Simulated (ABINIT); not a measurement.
# SiC (Moissanite 3C): the gap against temperature

Wanted: the electron-phonon correction to the gap of SiC (Moissanite 3C).

Main program and level: ABINIT 10.8.3; DFT PBE, scalar-relativistic, plane waves, PseudoDojo stringent norm-conserving pseudopotentials.

**Measured values to reproduce.**

“On melting of silicon carbide under pressure” (2012, arxiv:1210.3244) quotes from earlier work for SiC, 3C polytype (zincblende) (single crystals from silicon oxide and carbon black reaction at 2800 K, annealed in air): lattice constant a (a of cubic 3C-SiC starting crystals) 4.357 Å [Starting-material characterisation; no method, uncertainty or temperature given].

For SiC, 3C (beta, cubic zinc blende) (literature average; scatter up to 0.2), “Infrared properties of SiC particles” (1999, arxiv:astro-ph/9903031) quotes earlier work: ε∞ (high-frequency dielectric constant) 6.49 [average of published experimental values; polytype label garbled in the row, 3C inferred …].

For SiC, 3C (zinc blende) (high-purity CVD 3C-SiC wafer, 292 K), “Optical properties of silicon carbide for astrophysical applications I. New laboratory infrared reflectance spectra and optical constants” (2008, arxiv:0803.1210) gives, by FTIR reflectance, classical dispersion analysis: infrared mode (TO at Gamma) about 797.5 cm⁻¹ [TO position from reflectance band and dispersion fit; imperfect surface polish].

Most raw output is cut from this account.

### 1. The starting structure

Symmetry: F-43m, No. 216, cubic system. The conventional cell has a = 4.358 Å, b = 4.358 Å, c = 4.358 Å, α = 90.00°, β = 90.00°, γ = 90.00°. Si has 4 C at 1.89 Å nearest. Nearest to C lie 4 Si at 1.89 Å. Farther neighbours are not listed.

### 2. A first look

A first run with smearing and empty bands tells whether the crystal has a gap, which decides between fixed occupations and smearing later on.

probe.abi reads:

```
# ground state
tolvrs 1.0d-08
prtden 1
prtwf 1
prtpot 1

# basis, mesh and filling
ecut 37.0
ngkpt 8 8 8
nshiftk 1
shiftk 0.0 0.0 0.0
istwfk *1
occopt 7
tsmear 0.005
nband 9
nstep 100
diemac 9.0
prtebands 0
prtgsr 0
useylm 1

# cell and atoms
acell 5.82332589 5.82332589 5.82332589
rprim 
    0.0 0.7071067812 0.7071067812
    0.7071067812 0.0 0.7071067812
    0.7071067812 0.7071067812 0.0
ntypat 2
znucl 14 6
natom 2
typat 1 2
xred 
    0.0 0.0 0.0
    0.25 0.25 0.25
pp_dirpath "./pseudo"
pseudos "Si.upf, C.upf"
```

On the command line:

```console
$ OMP_NUM_THREADS=1 mpirun -n 4 abinit probe.abi > probe.log
```

Elapsed: 4 s, on 4 MPI ranks of Arm Neoverse V1, shared host.

Numbers from this step:

* volume per atom: 10.35 Å³
* pressure: 2.991 GPa
* gap on the k-mesh: 1.361 eV

A gap of 1.4 eV opens on this mesh, so the crystal is taken as an insulator; the printed pressure holds the stress of the finite basis too.

### 3. Relaxation

The harmonic expansion needs vanishing forces, and a free crystal bears no stress, so cell and atoms are brought to rest. Stress is more sensitive to the basis than forces are: the last 3 Ha under the cutoff are smoothed with ecutsm, and the cutoff is raised above that of the later runs.

relax.abi reads:

```
# relaxation
ionmov 2
optcell 2
dilatmx 1.08
ntime 40
tolmxf 1.0d-05
tolvrs 1.0d-14
prtwf 0
prtden 0
chksymtnons 0

# basis, mesh and filling
ecut 46.0
ecutsm 3.0
ngkpt 8 8 8
nshiftk 1
shiftk 0.0 0.0 0.0
istwfk *1
occopt 1
nband 4
nstep 100
diemac 9.0
prtebands 0
prtgsr 0
useylm 1

# cell and atoms
acell 5.82332589 5.82332589 5.82332589
rprim 
    0.0 0.7071067812 0.7071067812
    0.7071067812 0.0 0.7071067812
    0.7071067812 0.7071067812 0.0
ntypat 2
znucl 14 6
natom 2
typat 1 2
xred 
    0.0 0.0 0.0
    0.25 0.25 0.25
pp_dirpath "./pseudo"
pseudos "Si.upf, C.upf"
```

On the command line:

```console
$ OMP_NUM_THREADS=1 mpirun -n 4 abinit relax.abi > relax.log
```

It took 13 s on 4 MPI ranks; 53 s of CPU time.

Step by step:

| step | energy less that of the first step (eV) | largest force (eV/Å) | volume (Å³) |
| --- | --- | --- | --- |
| 1 | 0.0000 | 0.0000 | 20.69 |
| 2 | -0.0029 | 0.0000 | 20.90 |
| 3 | -0.0032 | 0.0000 | 21.01 |
| 4 | -0.0032 | 0.0000 | 21.01 |

| conventional cell, symmetrised | before | after | change |
| --- | --- | --- | --- |
| a (Å) | 4.358 | 4.380 | +0.5 % |
| b (Å) | 4.358 | 4.380 | +0.5 % |
| c (Å) | 4.358 | 4.380 | +0.5 % |
| volume (Å³/atom) | 10.35 | 10.50 | +1.5 % |

Final coordinates:

```
Si C
1.0
     0.00000    2.19003    2.19003
     2.19003    0.00000    2.19003
     2.19003    2.19003    0.00000
Si C
1 1
Direct
  0.00000 0.00000 0.00000
  0.25000 0.25000 0.25000
```

This step gave:

- volume per atom: 10.50 Å³
- pressure: 1.02e-4 GPa

The volume changes by +1.5 % in this run and stands +1.5 % from the first cell.

### 4. Ground state

First-order wavefunctions inherit every error of the ground state, hence the very tight tolvrs.

gs.abi, as its differences from probe.abi of step 2:

```diff
@@ -1,3 +1,3 @@
 # ground state
-tolvrs 1.0d-08
+tolvrs 1.0d-16
 prtden 1
@@ -12,5 +12,4 @@
 istwfk *1
-occopt 7
-tsmear 0.005
-nband 9
+occopt 1
+nband 4
 nstep 100
@@ -22,3 +21,3 @@
 # cell and atoms
-acell 5.82332589 5.82332589 5.82332589
+acell 5.852809347 5.852809347 5.852809347
 rprim
```

On the command line:

```console
$ OMP_NUM_THREADS=1 mpirun -n 4 abinit gs.abi > gs.log
```

The job ended after 4.3 s (4 MPI ranks; 17 s of CPU time).

This step gave:

```
pressure : -0.3081 GPa
```

The cell stands at -0.31 GPa: the relaxation ran with a smoothed and higher cutoff, and the difference is a stress of the finite basis.

### 5. The gap at rest

Empty bands on the ground state's density check that the gap assumed so far is there in this cell.

gap.abi reads:

```
# empty bands on the ground state's density
iscf -2
getden_filepath "gso_DEN"
tolwfr 1.0d-12
nbdbuf 2
prtwf 0

# basis, mesh and filling
ecut 37.0
ngkpt 8 8 8
nshiftk 1
shiftk 0.0 0.0 0.0
istwfk *1
occopt 1
nband 8
nstep 100
diemac 9.0
prtebands 0
prtgsr 0
useylm 1

# cell and atoms
acell 5.852809347 5.852809347 5.852809347
rprim 
    0.0 0.7071067812 0.7071067812
    0.7071067812 0.0 0.7071067812
    0.7071067812 0.7071067812 0.0
ntypat 2
znucl 14 6
natom 2
typat 1 2
xred 
    0.0 0.0 0.0
    0.25 0.25 0.25
pp_dirpath "./pseudo"
pseudos "Si.upf, C.upf"
```

On the command line:

```console
$ OMP_NUM_THREADS=1 mpirun -n 4 abinit gap.abi > gap.log
```

The job ended after 3.7 s (4 MPI ranks).

Read from the output:

```
gap on the k-mesh : 1.375 eV
```

In this cell the gap on the mesh is 1.4 eV, indirect (smallest direct 4.5 eV), so fixed occupations hold.

### 6. Zone-centre response

The derivative of the wavefunctions by k comes first, since the response to a field is built on it; then the field and the displacements that symmetry doesn't supply are solved at q = 0.

It reads the wavefunctions written in step 4.

dfpt_gamma.abi reads:

```
ndtset 2

# common to the responses
getwfk_filepath "gso_WFK"
kptopt 2
nqpt 1
qpt 0.0 0.0 0.0
asr 0
chneut 0

# d/dk
rfelfd1 2
rfdir1 1 1 1
iscf1 -3
tolwfr1 1.0d-20

# displacements, field
rfphon2 1
rfatpol2 1 2
rfdir2 1 1 1
rfelfd2 3
getddk2 1
tolvrs2 1.0d-10
prtwf2 0
prtpot2 1

# basis, mesh and filling
ecut 37.0
ngkpt 8 8 8
nshiftk 1
shiftk 0.0 0.0 0.0
istwfk *1
occopt 1
nband 4
nstep 100
diemac 9.0
prtebands 0
prtgsr 0
useylm 1

# cell and atoms
acell 5.852809347 5.852809347 5.852809347
rprim 
    0.0 0.7071067812 0.7071067812
    0.7071067812 0.0 0.7071067812
    0.7071067812 0.7071067812 0.0
ntypat 2
znucl 14 6
natom 2
typat 1 2
xred 
    0.0 0.0 0.0
    0.25 0.25 0.25
pp_dirpath "./pseudo"
pseudos "Si.upf, C.upf"
```

On the command line:

```console
$ OMP_NUM_THREADS=1 mpirun -n 4 abinit dfpt_gamma.abi > dfpt_gamma.log
```

It took 78 s on 4 MPI ranks.

Numbers from this step:

```yaml
miss_of_the_charge_sum_rule: 0.03549 e
largest_acoustic_frequency_at_the_zone_centre_before_the_sum_rule: 0.31 cm⁻¹
highest_optical_zone_centre_mode_no_lo_to_term: 777 cm⁻¹
lowest_optical_zone_centre_mode: 777 cm⁻¹
mean_high_frequency_dielectric_constant: 7.104
largest_born_charge_in_size_third_of_the_trace: 2.715 e
```

Born charge (rows field, columns displacement), before the sum rule (e), principal values of the symmetric part by kind of site:

| atom | atoms with these values | low | middle | high | mean |
| --- | --- | --- | --- | --- | --- |
| Si1 | 1 | 2.68 | 2.68 | 2.68 | 2.68 |
| C2 | 1 | -2.71 | -2.71 | -2.71 | -2.71 |

In full for Si1:

```
2.68 0.00 0.00
0.00 2.68 0.00
0.00 0.00 2.68
```

High-frequency dielectric tensor:

```
7.10 0.00 0.00
0.00 7.10 0.00
0.00 0.00 7.10
```

The acoustic modes at Γ come out as far as 0.3 cm⁻¹ from zero, where they should vanish, a small numerical error; the Born charges miss their sum rule by 0.035 e, which is fair.

### 7. Phonons on a q mesh

Linear response treats each wavevector of the 4×4×4 mesh in the unit cell; the first-order potentials are kept for the electron-phonon matrix elements.

dfpt_q.abi reads:

```
ndtset 7

# wavevectors
qpt1 0.25 0.0 0.0
qpt2 0.5 0.0 0.0
qpt3 0.25 0.25 0.0
qpt4 0.5 0.25 0.0
qpt5 -0.25 0.25 0.0
qpt6 0.5 0.5 0.0
qpt7 -0.25 0.5 0.25

# displacements
getwfk_filepath "gso_WFK"
getwfq_filepath "gso_WFK"
kptopt 3
nqpt 1
rfphon 1
rfatpol 1 2
rfdir 1 1 1
tolvrs 1.0d-10
prtwf 0
prtpot 1

# basis, mesh and filling
ecut 37.0
ngkpt 8 8 8
nshiftk 1
shiftk 0.0 0.0 0.0
istwfk *1
occopt 1
nband 4
nstep 100
diemac 9.0
prtebands 0
prtgsr 0
useylm 1

# cell and atoms
acell 5.852809347 5.852809347 5.852809347
rprim 
    0.0 0.7071067812 0.7071067812
    0.7071067812 0.0 0.7071067812
    0.7071067812 0.7071067812 0.0
ntypat 2
znucl 14 6
natom 2
typat 1 2
xred 
    0.0 0.0 0.0
    0.25 0.25 0.25
pp_dirpath "./pseudo"
pseudos "Si.upf, C.upf"
```

On the command line:

```console
$ OMP_NUM_THREADS=1 mpirun -n 4 abinit dfpt_q.abi > dfpt_q.log
```

It took 15 min on 4 MPI ranks.

This step gave:

```yaml
lowest_mode_on_the_q_mesh_acoustic_ones_at_the_zone_centre_apart: 195.0 cm⁻¹
```

Frequencies (cm⁻¹) before the sum rule at the irreducible wavevectors but Γ, which is solved apart; negative means imaginary. Frequencies by wavevector:

| q (fractions) | star | mode 1 | mode 2 | mode 3 | mode 4 | mode 5 | mode 6 |
| --- | --- | --- | --- | --- | --- | --- | --- |
| 0.25 0 0 | 8 | 195 | 195 | 396.4 | 762.3 | 762.3 | 898.3 |
| 0.5 0 0 | 4 | 258.9 | 258.9 | 600.6 | 749.7 | 749.7 | 815.1 |
| 0.25 0.25 0 | 6 | 271.6 | 271.6 | 393.7 | 760 | 760 | 901.4 |
| 0.5 0.25 0 | 24 | 324.4 | 397.5 | 531.6 | 745.2 | 751.5 | 838.2 |
| -0.25 0.25 0 | 12 | 286.2 | 390.6 | 477.3 | 742.2 | 762.7 | 856 |
| 0.5 0.5 0 | 3 | 361.1 | 361.1 | 622.1 | 743.7 | 743.7 | 804.1 |
| -0.25 0.5 0.25 | 6 | 394.4 | 454.8 | 526 | 718.8 | 754.5 | 835 |

### 8. Dispersion

anaddb transforms the dynamical matrices to force constants, with the dipole-dipole part treated apart, and back along the path; points of the mesh come back as solved, but for the sum rule and, in polar crystals, the LO-TO term at Γ; the rest is interpolation.

anaddb.abi reads:

```
ddb_filepath "all_DDB"
output_file "anaddb.abo"
outdata_prefix "anaddb"
ifcflag 1
ngqpt 4 4 4
nqshft 1
q1shft 0.0 0.0 0.0
asr 1
chneut 1
dipdip 1
dipquad 0
quadquad 0
enunit 0
eivec 0
nph1l 62
qph1l 
    -5.0d-06 -5.0d-06 0.0 1.0
    -0.05 -0.05 0.0 1.0
    -0.1 -0.1 0.0 1.0
    -0.15 -0.15 0.0 1.0
    -0.2 -0.2 0.0 1.0
    -0.25 -0.25 0.0 1.0
    -0.3 -0.3 0.0 1.0
    -0.35 -0.35 0.0 1.0
    -0.4 -0.4 0.0 1.0
    -0.45 -0.45 0.0 1.0
    -0.5 -0.5 0.0 1.0
    -0.4875 -0.4875 0.025 1.0
    -0.475 -0.475 0.05 1.0
    -0.4625 -0.4625 0.075 1.0
    -0.45 -0.45 0.1 1.0
    -0.4375 -0.4375 0.125 1.0
    -0.425 -0.425 0.15 1.0
    -0.4125 -0.4125 0.175 1.0
    -0.4 -0.4 0.2 1.0
    -0.3875 -0.3875 0.225 1.0
    -0.375 -0.375 0.25 1.0
    -0.375 0.0 0.375 1.0
    -0.3375 0.0 0.3375 1.0
    -0.3 0.0 0.3 1.0
    -0.2625 0.0 0.2625 1.0
    -0.225 0.0 0.225 1.0
    -0.1875 0.0 0.1875 1.0
    -0.15 0.0 0.15 1.0
    -0.1125 0.0 0.1125 1.0
    -0.075 0.0 0.075 1.0
    -0.0375 0.0 0.0375 1.0
    0.0 0.0 5.0d-06 1.0
    0.0 0.0 0.05 1.0
    0.0 0.0 0.1 1.0
    0.0 0.0 0.15 1.0
    0.0 0.0 0.2 1.0
    0.0 0.0 0.25 1.0
    0.0 0.0 0.3 1.0
    0.0 0.0 0.35 1.0
    0.0 0.0 0.4 1.0
    0.0 0.0 0.45 1.0
    0.0 0.0 0.5 1.0
    -0.05 -0.025 0.475 1.0
    -0.1 -0.05 0.45 1.0
    -0.15 -0.075 0.425 1.0
    -0.2 -0.1 0.4 1.0
    -0.25 -0.125 0.375 1.0
    -0.3 -0.15 0.35 1.0
    -0.35 -0.175 0.325 1.0
    -0.4 -0.2 0.3 1.0
    -0.45 -0.225 0.275 1.0
    -0.5 -0.25 0.25 1.0
    -0.5 -0.275 0.225 1.0
    -0.5 -0.3 0.2 1.0
    -0.5 -0.325 0.175 1.0
    -0.5 -0.35 0.15 1.0
    -0.5 -0.375 0.125 1.0
    -0.5 -0.4 0.1 1.0
    -0.5 -0.425 0.075 1.0
    -0.5 -0.45 0.05 1.0
    -0.5 -0.475 0.025 1.0
    -0.5 -0.5 0.0 1.0
```

mrgddb.in reads:

```
all_DDB
merged
8
dfpt_gammao_DS2_DDB
dfpt_qo_DS1_DDB
dfpt_qo_DS2_DDB
dfpt_qo_DS3_DDB
dfpt_qo_DS4_DDB
dfpt_qo_DS5_DDB
dfpt_qo_DS6_DDB
dfpt_qo_DS7_DDB
```

On the command line:

```console
$ mrgddb < mrgddb.in > mrgddb.log
$ OMP_NUM_THREADS=1 anaddb anaddb.abi > anaddb.log
```

It took 0.78 s on 1 thread.

Read from the output:

- lowest frequency on the path: 0 cm⁻¹

Anaddb, dipole-dipole term. The phonon branches at the labelled points (cm⁻¹):

| point | branch 1 | branch 2 | branch 3 | branch 4 | branch 5 | branch 6 |
| --- | --- | --- | --- | --- | --- | --- |
| Γ | 0 | 0 | 0 | 777 | 777 | 943 |
| halfway | 272 | 272 | 394 | 760 | 760 | 901 |
| X | 361 | 361 | 622 | 744 | 744 | 804 |
| halfway | 359 | 389 | 603 | 738 | 742 | 816 |
| U | 349 | 436 | 556 | 734 | 739 | 836 |
| jump to K | 349 | 436 | 556 | 734 | 739 | 836 |
| halfway | 228 | 316 | 410 | 754 | 772 | 878 |
| Γ | 0 | 0 | 0 | 777 | 777 | 943 |
| halfway | 195 | 195 | 396 | 762 | 762 | 898 |
| L | 259 | 259 | 601 | 750 | 750 | 815 |
| halfway | 324 | 384 | 548 | 742 | 747 | 836 |
| W | 394 | 455 | 526 | 719 | 754 | 835 |
| halfway | 377 | 398 | 585 | 729 | 749 | 822 |
| X | 361 | 361 | 622 | 744 | 744 | 804 |

All branches are real along the path.

### 9. Sums over the zone

Sums over the zone need many more wavevectors than were solved, so the interpolation is sampled on a dense mesh.

anaddb.abi reads:

```
ddb_filepath "all_DDB"
output_file "anaddb.abo"
outdata_prefix "anaddb"
ifcflag 1
ngqpt 4 4 4
nqshft 1
q1shft 0.0 0.0 0.0
asr 1
chneut 1
dipdip 1
dipquad 0
quadquad 0
prtdos 2
ng2qpt 18 18 18
dosdeltae 4.5563e-06
ntemper 11
temperinc 100.0
tempermin 0.0
```

On the command line:

```console
$ OMP_NUM_THREADS=1 anaddb anaddb.abi > anaddb.log
```

Run time: 6.6 s. Hardware: 1 thread.

Numbers from this step:

```
share of modes beyond 3i cm⁻¹ on the dense interpolated mesh : 0
zero-point energy per atom                                   : 108.4 meV
heat capacity at 300 K                                       : 13.76 J/(mol atoms K)
vibrational entropy at 300 K                                 : 8.692 J/(mol atoms K)
```

The phonon density of states has structure finer than the step of the table below, so its rows give means over 25 cm⁻¹, whole bins alone (the curve runs from 0 to 984 cm⁻¹). Peaks (cm⁻¹: height): 360.0: 0.0154, 750.0: 0.104, 840.0: 0.0383.

Tetrahedra. The phonon density of states by wavenumber; means over each step:

| wavenumber (cm⁻¹) | phonon density of states (1/cm⁻¹/cell) |
| --- | --- |
| 25 | 1.3e-5 |
| 50 | 7.2e-5 |
| 75 | 2.1e-4 |
| 100 | 4.3e-4 |
| 125 | 6.9e-4 |
| 150 | 0.00110 |
| 175 | 0.00159 |
| 200 | 0.00231 |
| 225 | 0.00341 |
| 250 | 0.00564 |
| 275 | 0.00875 |
| 300 | 0.00983 |
| 325 | 0.0112 |
| 350 | 0.0136 |
| 375 | 0.0109 |
| 400 | 0.00753 |
| 425 | 0.00757 |
| 450 | 0.00425 |
| 475 | 0.00294 |
| 500 | 0.00460 |
| 525 | 0.0104 |
| 550 | 0.00810 |
| 575 | 0.00358 |
| 600 | 0.00115 |
| 625 | 7.3e-5 |
| 650 | 0 |
| 675 | 0 |
| 700 | 0 |
| 725 | 0.00718 |
| 750 | 0.0596 |
| 775 | 0.0135 |
| 800 | 2.0e-4 |
| 825 | 0.0108 |
| 850 | 0.0180 |
| 875 | 0.00550 |
| 900 | 0.00343 |
| 925 | 0.00189 |
| 950 | 1.3e-4 |

Harmonic thermodynamic functions per atom, summed over the density of states scaled to three modes an atom; melting is ignored. Thermodynamic functions:

| T (K) | F_vib (meV/atom) | S (J/mol-atom/K) | C_V (J/mol-atom/K) |
| --- | --- | --- | --- |
| 0 | 108.4 | 0 | 0 |
| 50 | 108.4 | 0.069 | 0.255 |
| 100 | 108.2 | 0.757 | 2.273 |
| 200 | 105.8 | 4.203 | 8.453 |
| 300 | 99.13 | 8.692 | 13.76 |
| 400 | 87.78 | 13.17 | 17.29 |
| 500 | 71.96 | 17.29 | 19.52 |
| 600 | 52.09 | 20.98 | 20.94 |
| 700 | 28.6 | 24.29 | 21.89 |
| 800 | 1.86 | 27.25 | 22.55 |
| 900 | -27.8 | 29.94 | 23.02 |
| 1000 | -60.11 | 32.38 | 23.36 |

At 300 K the heat capacity has reached 55 % of the Dulong-Petit value.

### 10. Zone-centre analysis

anaddb reads the merged derivatives, imposes the acoustic sum rule and charge neutrality, and adds the LO-TO term along chosen directions.

anaddb.abi reads:

```
ddb_filepath "gamma_DDB"
output_file "anaddb.abo"
outdata_prefix "anaddb"
asr 1
chneut 1
enunit 2
eivec 1
nph1l 1
qph1l 0.0 0.0 0.0 1.0
dieflag 1
nph2l 3
qph2l 
    1.0 0.0 0.0 0.0
    0.0 0.0 1.0 0.0
    1.0 1.0 1.0 0.0
```

mrgddb.in reads:

```
gamma_DDB
merged
2
dfpt_gammao_DS2_DDB
gso_DDB
```

On the command line:

```console
$ mrgddb < mrgddb.in > mrgddb.log
$ OMP_NUM_THREADS=1 anaddb anaddb.abi > anaddb.log
```

It took 0.51 s on 1 thread.

This step gave:

```
mean static dielectric constant      : 10.46
highest mode moved by the LO-TO term : 942.8 cm⁻¹
```

No LO-TO term; unit eigenvectors of the mass-weighted matrix, from anaddb's displacements. Modes at Γ, with each element's share of the kinetic energy:

| mode | frequency (cm⁻¹) | symmetry | Si % | C % |
| --- | --- | --- | --- | --- |
| 1 | 0.0 | acoustic | 70 | 30 |
| 2 | 0.0 | acoustic | 70 | 30 |
| 3 | 0.0 | acoustic | 70 | 30 |
| 4 | 777.0 | T2 | 30 | 70 |
| 5 | 777.0 | T2 | 30 | 70 |
| 6 | 777.0 | T2 | 30 | 70 |

Displacements in mode 4 (777.0 cm⁻¹), the largest set to 1:
```
Si1  0.00  0.00 -0.43
C2   0.00  0.00  1.00
```

Trace of the oscillator strength, degenerate modes summed. Infrared lines, with heights relative to the strongest:

| position (cm⁻¹) | lines merged | IR intensity, relative |
| --- | --- | --- |
| 777 | 3 | 100 |

Static dielectric tensor (ions relaxed, fixed cell):

```
10.46  0.00  0.00
 0.00 10.46  0.00
 0.00  0.00 10.46
```

### 11. Levels on a dense mesh

The self-energy needs states at k+q for every q of the fine mesh, and a few empty bands; the higher ones come from a Sternheimer equation.

nscf.abi reads:

```
# bands on a dense mesh
iscf -2
getden_filepath "gso_DEN"
tolwfr 1.0d-16
nbdbuf 2
prtwf 1

# basis, mesh and filling
ecut 37.0
ngkpt 12 12 12
nshiftk 1
shiftk 0.0 0.0 0.0
istwfk *1
occopt 1
nband 12
nstep 100
diemac 9.0
prtebands 0
prtgsr 0
useylm 1

# cell and atoms
acell 5.852809347 5.852809347 5.852809347
rprim 
    0.0 0.7071067812 0.7071067812
    0.7071067812 0.0 0.7071067812
    0.7071067812 0.7071067812 0.0
ntypat 2
znucl 14 6
natom 2
typat 1 2
xred 
    0.0 0.0 0.0
    0.25 0.25 0.25
pp_dirpath "./pseudo"
pseudos "Si.upf, C.upf"
```

On the command line:

```console
$ OMP_NUM_THREADS=1 mpirun -n 4 abinit nscf.abi > nscf.log
```

Run time: 11 s. Hardware: 4 MPI ranks.

### 12. Electron-phonon self-energy

Fan and Debye-Waller terms are first summed on the solved q mesh alone.

zpr.abi reads:

```
# electron-phonon self-energy
optdriver 7
eph_task 4
getwfk_filepath "nscfo_WFK"
getddb_filepath "all_DDB"
getdvdb_filepath "all_DVDB"
getpot_filepath "gso_POT"
eph_stern 1
ddb_ngqpt 4 4 4
eph_ngqpt_fine 4 4 4
eph_intmeth 1
zcut 0.1 eV
tmesh 0.0 100.0 7
gw_qprange 0
symsigma 1
eph_np_pqbks 1 4 1 1 1
dipquad 0
quadquad 0
prtphdos 0
ph_nqpath 0

# basis, mesh and filling
ecut 37.0
ngkpt 12 12 12
nshiftk 1
shiftk 0.0 0.0 0.0
istwfk *1
occopt 1
nband 10
nstep 100
diemac 9.0
prtebands 0
prtgsr 0
useylm 1

# cell and atoms
acell 5.852809347 5.852809347 5.852809347
rprim 
    0.0 0.7071067812 0.7071067812
    0.7071067812 0.0 0.7071067812
    0.7071067812 0.7071067812 0.0
ntypat 2
znucl 14 6
natom 2
typat 1 2
xred 
    0.0 0.0 0.0
    0.25 0.25 0.25
pp_dirpath "./pseudo"
pseudos "Si.upf, C.upf"
```

On the command line:

```console
$ OMP_NUM_THREADS=1 mpirun -n 4 abinit zpr.abi > zpr.log
```

Wall time 4.3 s (4 MPI ranks).

Read from the output:

* Kohn-Sham gap on the mesh: 1.374 eV
* zero-point shift of the gap: -116 meV
* shift of the gap at 300 K: -133 meV

At zero temperature. Terms at the band edges:

| edge | k (fractions) | Kohn-Sham level (eV) | Fan (meV) | Debye-Waller (meV) | sum (meV) | Z |
| --- | --- | --- | --- | --- | --- | --- |
| valence top | 0 0 0 | 6.686 | -1351 | 1425 | 74 | 0.936 |
| conduction bottom | 0.5 0.5 0 | 8.06 | -111 | 70 | -42 | 1.025 |

Electron-phonon part alone, no thermal expansion. Table of change of the gap by temperature:

| temperature (K) | on the mass shell (meV) | linearised quasiparticle (meV) |
| --- | --- | --- |
| 0 | -116 | -112 |
| 100 | -117 | -113 |
| 200 | -121 | -117 |
| 300 | -133 | -127 |
| 400 | -148 | -141 |
| 500 | -166 | -157 |
| 600 | -185 | -174 |

At 0 K, on the mass shell, the valence top moves by +74 meV and the conduction bottom by -42 meV; Fan and Debye-Waller terms largely cancel.

(Part 1 of 2 ends here.)

[Host names and launcher messages were left out of these logs when they were recorded.]

[Logs are printed without paths, hosts, clocks, repeated set-up lines and the standing remarks that a program may print on its own settings, such as how far it seeks lower states.]

[Hosts, paths, dates, database ids (printed as entryN), source tags and the programs' standing remarks are cut or masked in the printed files.]
